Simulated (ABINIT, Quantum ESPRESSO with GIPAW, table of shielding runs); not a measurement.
# What the valence ZORA terms do to the shieldings of CsBr in space group Pm-3m, part 2 of 2

Aim: the absolute shielding of each site of CsBr in space group Pm-3m by linear response (GIPAW) and by the converse method, at several levels, with their costs.

ABINIT 10.8.3 and Quantum ESPRESSO with GIPAW.

So far: The structure; GIPAW: ground state; GIPAW: response.

The database entry behind the starting cell differs from later determinations by our own check (0.1 to 0.3 % short, probably kX units), so it need not match the best structure at ambient conditions.

### Step 4. Converse method: dipole on Cs1; PBE, zora 0, 19 Ha, 4×4×4 (shifted)

Level of this step: DFT, PBE, plane-wave PAW (JTH 2.0), scalar-relativistic datasets, non-relativistic dipole terms (zora 0), shielding from the orbital moment that a nuclear dipole induces (ABINIT).

A nuclear dipole of one atomic unit is put on one atom. The ground state with the dipole is followed by the k-derivatives of the wave functions, and the induced orbital moment, with its sign turned, is the shielding tensor applied to the dipole's direction; the site's symmetry gives the rest. The dipole breaks time reversal, so the whole zone is sampled. JTH 2.0 datasets hold the cores' Lamb term.

The input, run.abi:

```
ndtset 2
acell 3*1.0 Angstrom
rprim
  4.28600000 0.00000000 0.00000000
  0.00000000 4.28600000 0.00000000
  0.00000000 0.00000000 4.28600000
natom 2
ntypat 2
znucl 55 35
typat 1 2
xred
  0.00000000 0.00000000 0.00000000
  0.50000000 0.50000000 0.50000000
pseudos "Cs_PBE_JTH.xml, Br_PBE_JTH.xml"
ecut 19
pawecutdg 38
pawovlp -1
kptopt 3
ngkpt 4 4 4
nshiftk 1
shiftk 0.5 0.5 0.5
nband 8
occopt 1
nsym 1
symmorphi 0
istwfk *1
chkprim 0
chksymbreak 0
chksymtnons 0
optforces 0
optstress 0
pawcpxocc 2
usexcnhat 0
paral_atom 0
paral_kgb 0
prtden 0
prteig 0
prtebands 0
prtgsr 0
natnd 1
iatnd 1
atndlist 1 0 0
tolvrs1 1d-14
nstep1 50
rfddk2 1
rfdir2 1 1 1
iscf2 -3
getwfk2 -1
orbmag2 2
tolwfr2 1d-18
nstep2 30
prtwf2 0
```

Started as:

```
$ abinit run.abi > log
```

Numbers of over 12 decimals in the logs are rounded to 6 here.

What it wrote:

```text
DATASET    1 : space group P1 (#  1); Bravais aP (primitive triclinic)
[...]
Values of the parameters that define the memory need for DATASET  1.
     intxc =       0    ionmov =       0      iscf =      17    lmnmax =      18
     lnmax =       6     mgfft =      32  mpssoang =       3    mqgrid =    3001
     natom =       2  nloc_mem =       2    nspden =       1   nspinor =       1
    nsppol =       1      nsym =       1    n1xccc =       1    ntypat =       2
    occopt =       1   xclevel =       2
       mpw =        2104          nfft =       32768          nkpt =          64
 PAW method is used; the additional fine FFT grid is defined by:
   mgfftf=        48    nfftf =    110592
[...]
DATASET    2 : space group P1 (#  1); Bravais aP (primitive triclinic)
[...]
Values of the parameters that define the memory need for DATASET  2 (RF).
     intxc =       0      iscf =      -3    lmnmax =      18     lnmax =       6
     mgfft =      32  mpssoang =       3    mqgrid =    3001     natom =       2
  nloc_mem =       2    nspden =       1   nspinor =       1    nsppol =       1
      nsym =       1    n1xccc =       1    ntypat =       2    occopt =       1
   xclevel =       2
      nfft =       32768          nkpt =          64
[...]
acell      1.8897261259E+00  1.8897261259E+00  1.8897261259E+00 Bohr
              amu      1.32905430E+02  7.99040000E+01
         atndlist      1.0000000000E+00  0.0000000000E+00  0.0000000000E+00
[...]
ecut      1.90000000E+01 Hartree
           getwfk1          0
           getwfk2         -1
            iatnd        1    0
             iscf1         17
             iscf2         -3
              ixc     -101130
           jdtset        1    2
     [kpt list left out]
           kptopt           3
         kptrlatt        4    0    0      0    4    0      0    0    4
[...]
natnd           1
            natom           2
            nband           8
           ndtset           2
            ngfft          32      32      32
          ngfftdg          48      48      48
             nkpt          64
            nstep1         50
            nstep2         30
             nsym           1
           ntypat           2
        nucdipmom      1.0000000000E+00  0.0000000000E+00  0.0000000000E+00
[...]
occ      2.000000  2.000000  2.000000  2.000000  2.000000  2.000000
[...]
optforces           0
        optstress           0
           orbmag1          0
           orbmag2          2
        pawcpxocc           2
        pawecutdg      3.80000000E+01 Hartree
          pawovlp     -1.0000000000E+00
[...]
rfddk1          0
            rfddk2          1
            rprim      4.2860000000E+00  0.0000000000E+00  0.0000000000E+00
[...]
shiftk      5.00000000E-01  5.00000000E-01  5.00000000E-01
          spgroup           1
        symmorphi           0
           tolvrs1     1.00000000E-14
           tolvrs2     0.00000000E+00
           tolwfr1     0.00000000E+00
           tolwfr2     1.00000000E-18
            typat      1  2
        usexcnhat           0
           useylm           1
     [wtk list left out]
[...]
xred      0.0000000000E+00  0.0000000000E+00  0.0000000000E+00
[...]
znucl       55.00000   35.00000
[...]
dimensions: {natom: 2, nkpt: 64, mband: 8, nsppol: 1, nspinor: 1, nspden: 1, mpw: 2104, }
cutoff_energies: {ecut:  19.0, pawecutdg:  38.0, }
electrons: {nelect:   1.60000000E+01, charge:   0.00000000E+00, occopt:   1.00000000E+00, tsmear:   1.00000000E-02, }
[...]
Unit cell volume ucvol=  5.3131625E+02 bohr^3
[...]
Coarse grid specifications (used for wave-functions):
[...]
Fine grid specifications (used for densities):
[...]
1.32350113E+03                                ecore*ucvol(ha*bohr**3)
[...]
solver: {iscf: 17, nstep: 50, nline: 4, wfoptalg: 10, }
tolerances: {tolvrs: 1.00E-14, }
[...]
ETOT  1  -34.176787639263    -3.418E+01 4.511E-02 8.276E-01
 ETOT  2  -34.183036764737    -6.249E-03 1.914E-07 1.494E-01
 ETOT  3  -34.182397497350     6.393E-04 6.071E-06 5.847E-02
 ETOT  4  -34.182218391564     1.791E-04 8.544E-06 3.347E-03
 ETOT  5  -34.182252437294    -3.405E-05 1.733E-07 1.189E-04
 ETOT  6  -34.182255121973    -2.685E-06 5.761E-10 7.510E-06
 ETOT  7  -34.182255316662    -1.947E-07 1.280E-10 3.933E-07
 ETOT  8  -34.182255330305    -1.364E-08 2.269E-12 2.012E-08
 ETOT  9  -34.182255330804    -4.983E-10 1.657E-12 6.430E-10
 ETOT 10  -34.182255330810    -6.068E-12 7.169E-14 1.593E-10
 ETOT 11  -34.182255330812    -2.672E-12 1.435E-14 1.813E-11
 ETOT 12  -34.182255330812    -1.421E-14 2.226E-15 2.874E-12
 ETOT 13  -34.182255330813    -2.416E-13 3.024E-16 5.341E-13
 ETOT 14  -34.182255330812     2.842E-13 2.125E-17 1.177E-13
 ETOT 15  -34.182255330812     1.563E-13 7.533E-18 1.716E-14
 ETOT 16  -34.182255330812    -3.553E-13 2.047E-18 3.945E-15

[...]
f-sum rule ratio=    1.0657665440E+00
 Expectation of eigenvalue derivatives (hartree) for nkpt=  64  k points:
  (in case of degenerate eigenvalues, averaged derivative)
 [levels by k-point left out]

 Nine components of 2nd-order total energy (hartree) are
 1,2,3: 0th-order hamiltonian combined with 1st-order wavefunctions
     kin0=   1.88527287E+01 eigvalue=   3.25016875E+00  local=  -1.32696171E+01  nclr dpl0=  -4.97627256E-08
 4,5,6: 1st-order hamiltonian combined with 1st and 0th-order wfs
     kin1=  -2.05243650E+01  Hartree=   0.00000000E+00     xc=   0.00000000E+00  nclr dpl1=   0.00000000E+00
 7,8,9: eventually, occupation + non-local contributions
    edocc=   0.00000000E+00     enl0=   1.90760216E+00   enl1=  -1.15304421E+00
 10: eventually, PAW "on-site" Hxc contribution: epaw1=   0.00000000E+00
 1-10 gives the relaxation energy (to be shifted if some occ is /=2.0)
   erelax=  -1.09365268E+01
 11 Contribution from 1st-order change of wavefunctions overlap
 eovl1 =  -9.78221329E-02
  No Ewald or frozen-wf contrib.: the relaxation energy is the total one
 2DEtotal=   -0.1093652675E+02 Ha. Also 2DEtotal=   -0.297598053598E+03 eV
    (  non-var. 2DEtotal :   -1.0936526750E+01 Ha)
[...]
symkpt : not enough symmetry to change the number of k points.

 Initialisation of the first-order wave-functions :
  ireadwf=   0
[...]
solver: {iscf: -3, nstep: 30, nline: 4, wfoptalg: 10, }
tolerances: {tolwfr: 1.00E-18, }
[...]
ETOT  4  -10.936538554242     -5.070E-10 9.213E-13 0.000E+00
 ETOT  5  -10.936538554242     -3.215E-13 2.268E-15 0.000E+00
 ETOT  6  -10.936538554242     -5.507E-14 2.497E-17 0.000E+00
 ETOT  7  -10.936538554242      3.553E-14 9.515E-19 0.000E+00

 At SCF step    7   max residual=  9.51E-19 < tolwfr=  1.00E-18 =>converged.
[...]
----iterations are completed or convergence reached----
[...]
f-sum rule ratio=    1.0657665399E+00
 Expectation of eigenvalue derivatives (hartree) for nkpt=  64  k points:
  (in case of degenerate eigenvalues, averaged derivative)
 [levels by k-point left out]

 Nine components of 2nd-order total energy (hartree) are
 1,2,3: 0th-order hamiltonian combined with 1st-order wavefunctions
     kin0=   1.88527287E+01 eigvalue=   3.25017071E+00  local=  -1.32696095E+01  nclr dpl0=   8.07667409E-08
 4,5,6: 1st-order hamiltonian combined with 1st and 0th-order wfs
     kin1=  -2.05243649E+01  Hartree=   0.00000000E+00     xc=   0.00000000E+00  nclr dpl1=  -5.34761909E-10
 7,8,9: eventually, occupation + non-local contributions
    edocc=   0.00000000E+00     enl0=   1.90760717E+00   enl1=  -1.15307079E+00
 10: eventually, PAW "on-site" Hxc contribution: epaw1=   0.00000000E+00
 1-10 gives the relaxation energy (to be shifted if some occ is /=2.0)
   erelax=  -1.09365386E+01
 11 Contribution from 1st-order change of wavefunctions overlap
 eovl1 =  -9.78206860E-02
  No Ewald or frozen-wf contrib.: the relaxation energy is the total one
 2DEtotal=   -0.1093653855E+02 Ha. Also 2DEtotal=   -0.297598374794E+03 eV
    (  non-var. 2DEtotal :   -1.0936538554E+01 Ha)
[...]
symkpt : not enough symmetry to change the number of k points.

 Initialisation of the first-order wave-functions :
  ireadwf=   0
[...]
solver: {iscf: -3, nstep: 30, nline: 4, wfoptalg: 10, }
tolerances: {tolwfr: 1.00E-18, }
[...]
ETOT  2  -10.936537156681     -8.171E-03 4.369E-06 0.000E+00
 ETOT  3  -10.936538554327     -1.398E-06 3.710E-09 0.000E+00
 ETOT  4  -10.936538554834     -5.070E-10 9.213E-13 0.000E+00
 ETOT  5  -10.936538554834     -4.174E-13 2.268E-15 0.000E+00
 ETOT  6  -10.936538554834     -1.776E-15 2.497E-17 0.000E+00
 ETOT  7  -10.936538554834      5.329E-15 9.515E-19 0.000E+00

 At SCF step    7   max residual=  9.51E-19 < tolwfr=  1.00E-18 =>converged.
[...]
----iterations are completed or convergence reached----
[...]
f-sum rule ratio=    1.0657665400E+00
 Expectation of eigenvalue derivatives (hartree) for nkpt=  64  k points:
  (in case of degenerate eigenvalues, averaged derivative)
 [levels by k-point left out]

 Nine components of 2nd-order total energy (hartree) are
 1,2,3: 0th-order hamiltonian combined with 1st-order wavefunctions
     kin0=   1.88527287E+01 eigvalue=   3.25017072E+00  local=  -1.32696095E+01  nclr dpl0=   8.07667408E-08
 4,5,6: 1st-order hamiltonian combined with 1st and 0th-order wfs
     kin1=  -2.05243649E+01  Hartree=   0.00000000E+00     xc=   0.00000000E+00  nclr dpl1=  -5.34761829E-10
 7,8,9: eventually, occupation + non-local contributions
    edocc=   0.00000000E+00     enl0=   1.90760717E+00   enl1=  -1.15307079E+00
 10: eventually, PAW "on-site" Hxc contribution: epaw1=   0.00000000E+00
 1-10 gives the relaxation energy (to be shifted if some occ is /=2.0)
   erelax=  -1.09365386E+01
 11 Contribution from 1st-order change of wavefunctions overlap
 eovl1 =  -9.78206860E-02
  No Ewald or frozen-wf contrib.: the relaxation energy is the total one
 2DEtotal=   -0.1093653855E+02 Ha. Also 2DEtotal=   -0.297598374810E+03 eV
    (  non-var. 2DEtotal :   -1.0936538554E+01 Ha)
[...]
Orbital magnetic moment computed with DFPT derivative wavefunctions

 Orbital magnetic moment, Cartesian directions :
 -5.32008424E-03 -1.46196966E-10  2.13360828E-10

 Chern vector, Cartesian directions :
 -3.16074662E-07  6.23300953E-13  7.68742664E-14

 Orbital magnetic moment, term-by-term breakdown :
     rho(1) CC :  -4.98489723E-03 -1.28719428E-10 -5.01519552E-11
    rho(1) VV1 :  -1.07264877E-03  1.48800702E-13 -8.50453519E-12
    rho(1) VV2 :   1.56127575E-05  5.11121252E-13 -9.43872313E-13
     rho(0) NL :   6.61281799E-03 -6.96193907E-11  2.18549892E-10
   <L_R> terms :   9.90159726E-05  5.14813897E-11  5.44094294E-11
 <A0.An> terms :  -5.23091422E-06  5.41190663E-16  1.86936293E-15
    Lamb terms :  -5.98475404E-03  0.00000000E+00  0.00000000E+00
 Chern vector, term-by-term breakdown :
  Ch CC :  -4.00640070E-06  6.24621761E-13  8.71094776E-15
 Ch vv1 :   3.69032603E-06 -1.32080890E-15  6.81633194E-14
 Ch vv2 :  -8.20563168E-22  4.04999843E-22 -7.94968480E-22
[...]
---- first-order wavefunction calculations are completed ----

 respfn : d/dk was computed, but no 2DTE, so no DDB output.

== END DATASET(S) ==

[key lines of the parts left out:]
Total energy DC (eV): -2.82823190947028E+05
```

Along the dipole the shielding is 5320.1 ppm. The Chern vector, which should vanish, has length 3.2e-07. In mesh series on salts like this, lengths over 2.5e-7 went with errors from several ppm on light ions to many hundreds on heavy ones, so the run counts as not converged.

### Step 5. Converse method: dipole on Cs1; PBE, zora 3, 19 Ha, 4×4×4 (shifted)

Against a zora 0 run on the same mesh, two-component wave functions with spin-orbit coupling and the ZORA dipole terms are switched on, to see what they add.

Edit run.abi of step 4 so:

```diff
@@ -21,4 +21,6 @@
 shiftk 0.5 0.5 0.5
-nband 8
+nband 16
 occopt 1
+zora 3
+nspinor 2
 nsym 1
```

Started as:

```
$ abinit run.abi > log
```

What it wrote:

```text
[... set-up and SCF cycles left out ...]

 Orbital magnetic moment computed with DFPT derivative wavefunctions

 Orbital magnetic moment, Cartesian directions :
 -5.36372872E-03  2.15808045E-10 -8.08951578E-10

 Chern vector, Cartesian directions :
  3.00282363E-07 -1.17147985E-12  1.23198072E-13

 Orbital magnetic moment, term-by-term breakdown :
     rho(1) CC :  -3.75824857E-03 -1.20181386E-10 -1.28517287E-10
    rho(1) VV1 :  -6.94090316E-04 -1.46708895E-12  8.26756197E-13
    rho(1) VV2 :   8.17020607E-07  6.90871174E-13 -1.05052003E-12
     rho(0) NL :   5.01102992E-03  3.27414263E-10 -6.76214656E-10
   <L_R> terms :   6.68049698E-05  9.35095652E-12 -3.99590604E-12
 <A0.An> terms :  -5.28771097E-06  4.29381575E-16  3.53363709E-17
    Lamb terms :  -5.98475404E-03  0.00000000E+00  0.00000000E+00
 Chern vector, term-by-term breakdown :
  Ch CC :  -2.54460356E-06 -1.19073348E-12  1.00620365E-13
 Ch vv1 :   2.84488592E-06  1.92536358E-14  2.25777065E-14
 Ch vv2 :  -1.58818678E-22  5.57340583E-25  2.44382184E-23
[...]
---- first-order wavefunction calculations are completed ----

 respfn : d/dk was computed, but no 2DTE, so no DDB output.

== END DATASET(S) ==
```

Along the dipole the shielding is 5363.7 ppm. The Chern vector, which should vanish, has length 3.0e-07. In mesh series on salts like this, lengths over 2.5e-7 went with errors from several ppm on light ions to many hundreds on heavy ones, so the run counts as not converged.

### Step 6. Converse method: dipole on Cs1; PBE, zora 0, 19 Ha, 3×3×3 (shifted)

Against the first converse run the mesh is changed, to see how fast the orbital moment converges.

Edit run.abi of step 5 so:

```diff
@@ -18,9 +18,7 @@
 kptopt 3
-ngkpt 4 4 4
+ngkpt 3 3 3
 nshiftk 1
 shiftk 0.5 0.5 0.5
-nband 16
+nband 8
 occopt 1
-zora 3
-nspinor 2
 nsym 1
```

Started as:

```
$ abinit run.abi > log
```

What it wrote:

```text
[... set-up and SCF cycles left out ...]

 Orbital magnetic moment computed with DFPT derivative wavefunctions

 Orbital magnetic moment, Cartesian directions :
 -5.37336093E-03 -7.45743890E-10  1.08651688E-09

 Chern vector, Cartesian directions :
 -1.83242243E-06 -4.39128561E-13  1.37362935E-13

 Orbital magnetic moment, term-by-term breakdown :
     rho(1) CC :  -5.03955890E-03 -2.08502744E-10  4.58083486E-10
    rho(1) VV1 :  -1.07131163E-03  8.77721880E-14 -1.27106397E-11
    rho(1) VV2 :   1.56155805E-05 -1.09231796E-12  2.81456615E-12
     rho(0) NL :   6.61317063E-03 -3.63662900E-10  7.44890112E-10
   <L_R> terms :   9.87082257E-05 -1.72577959E-10 -1.06560615E-10
 <A0.An> terms :  -5.23079647E-06  4.25922445E-15 -2.59443362E-17
    Lamb terms :  -5.98475404E-03  0.00000000E+00  0.00000000E+00
 Chern vector, term-by-term breakdown :
  Ch CC :  -5.52720216E-06 -4.38694661E-13  3.37363633E-14
 Ch vv1 :   3.69477973E-06 -4.33899094E-16  1.03626570E-13
 Ch vv2 :   2.64697796E-23 -4.78999765E-22  1.68219498E-21
[...]
---- first-order wavefunction calculations are completed ----

 respfn : d/dk was computed, but no 2DTE, so no DDB output.

== END DATASET(S) ==
```

Along the dipole the shielding is 5373.4 ppm. The Chern vector, which should vanish, has length 1.8e-06. In mesh series on salts like this, lengths over 2.5e-7 went with errors from several ppm on light ions to many hundreds on heavy ones, so the run counts as not converged.

### Step 7. Cost against result

The runs with the dipole on the other atom differ from those above in iatnd alone.

```
                              level  dipole on  shielding along it (ppm)  Chern vector
PBE, zora 0, 19 Ha, 4×4×4 (shifted)        Cs1                    5320.1       3.2e-07
PBE, zora 0, 19 Ha, 4×4×4 (shifted)        Br2                    2433.8       1.1e-06
PBE, zora 3, 19 Ha, 4×4×4 (shifted)        Cs1                    5363.7       3.0e-07
PBE, zora 3, 19 Ha, 4×4×4 (shifted)        Br2                    2460.4       7.1e-07
PBE, zora 0, 19 Ha, 3×3×3 (shifted)        Cs1                    5373.4       1.8e-06
PBE, zora 0, 19 Ha, 3×3×3 (shifted)        Br2                    2569.2       3.6e-06
```

Isotropic shieldings in ppm, all without the macroscopic shape term. Core time is summed over the runs of a row, on shared hosts.

```
                          method  functional  relativity  cutoff            mesh  core time   σ Cs1   σ Br2
                GIPAW (in doubt)         PBE      scalar   65 Ry           4×4×4    5.5 min  5300.2  2330.4
converse (too coarse for a site)         PBE      zora 0   19 Ha  4×4×4, shifted          —  5320.1  2433.8
converse (too coarse for a site)         PBE      zora 3   19 Ha  4×4×4, shifted          —  5363.7  2460.4
converse (too coarse for a site)         PBE      zora 0   19 Ha  3×3×3, shifted          —  5373.4  2569.2
```

### Step 8. What came out

| Property | Result |
| --- | --- |
| σ_iso of 133Cs (Cs1), GIPAW, in doubt | 5300.2 ppm |
| σ_iso of 133Cs (Cs1), converse, zora 0, not converged | 5320.1 ppm |
| σ_iso of 81Br (Br2), GIPAW, in doubt | 2330.4 ppm |
| σ_iso of 81Br (Br2), converse, zora 0, not converged | 2433.8 ppm |

What this shows: On the finest mesh the Chern vector is over 2.5e-7 for the dipole on Br2 and Cs1, so the converse value there is not converged with mesh or cutoff. The converse values lie +19.8 ppm (Cs1) and +103.4 ppm (Br2) from GIPAW's, which are in doubt themselves. The two sets of PAW files freeze different cores on Br2 (2721 against 3103 ppm), so valence and core share the total differently. GIPAW's own mesh and cutoff were not varied. From mesh 3×3×3, shifted to 4×4×4, shifted the converse values move by -53.3 ppm (Cs1) and -135.5 ppm (Br2). Going from zora 0 to zora 3 on the same mesh moves Cs1 by +43.6 ppm and Br2 by +26.6 ppm. These runs aren't converged for every site and their mesh errors needn't cancel: the change is no larger than three times the last mesh step on Cs1 and Br2, so there it can't be told from mesh error. That step holds the scalar ZORA dipole terms as well as spin-orbit coupling, for the valence alone: the frozen cores keep their Lamb term, so their own relativistic and spin response, hundreds to thousands of ppm on an atom as heavy as Cs, is missing. The spin response has no exchange-correlation kernel (nspden 1). The GIPAW run fails our soundness test (its mesh may be too coarse for these ions, by the f-sum rule or their weight), so its values are no yardstick here and agreement or difference proves little. GIPAW's log counts at most 2 levels as not converged, no more than its empty bands; which ones isn't printed. pw.x replaced augmentation functions and says that this moves results, a possible part of the difference between the programs. This build of gipaw.x prints that it isn't audited and that its numbers are no references by themselves. Atoms are fixed at the given structure, with no thermal motion. The shape term of a sphere, left out, would add about 9 ppm to every shielding, by GIPAW's valence susceptibility.

[Banner, clock, file and dataset-listing lines were taken out of the logs.]

[Logs are printed without paths, hosts, clocks, repeated set-up lines and the standing remarks that a program may print on its own settings, such as how far it seeks lower states.]

[Hosts, paths, dates, database ids (printed as entryN), source tags and the programs' standing remarks are cut or masked in the printed files.]

[This study's Quantum ESPRESSO runs used a patched development version (8.0dev).]
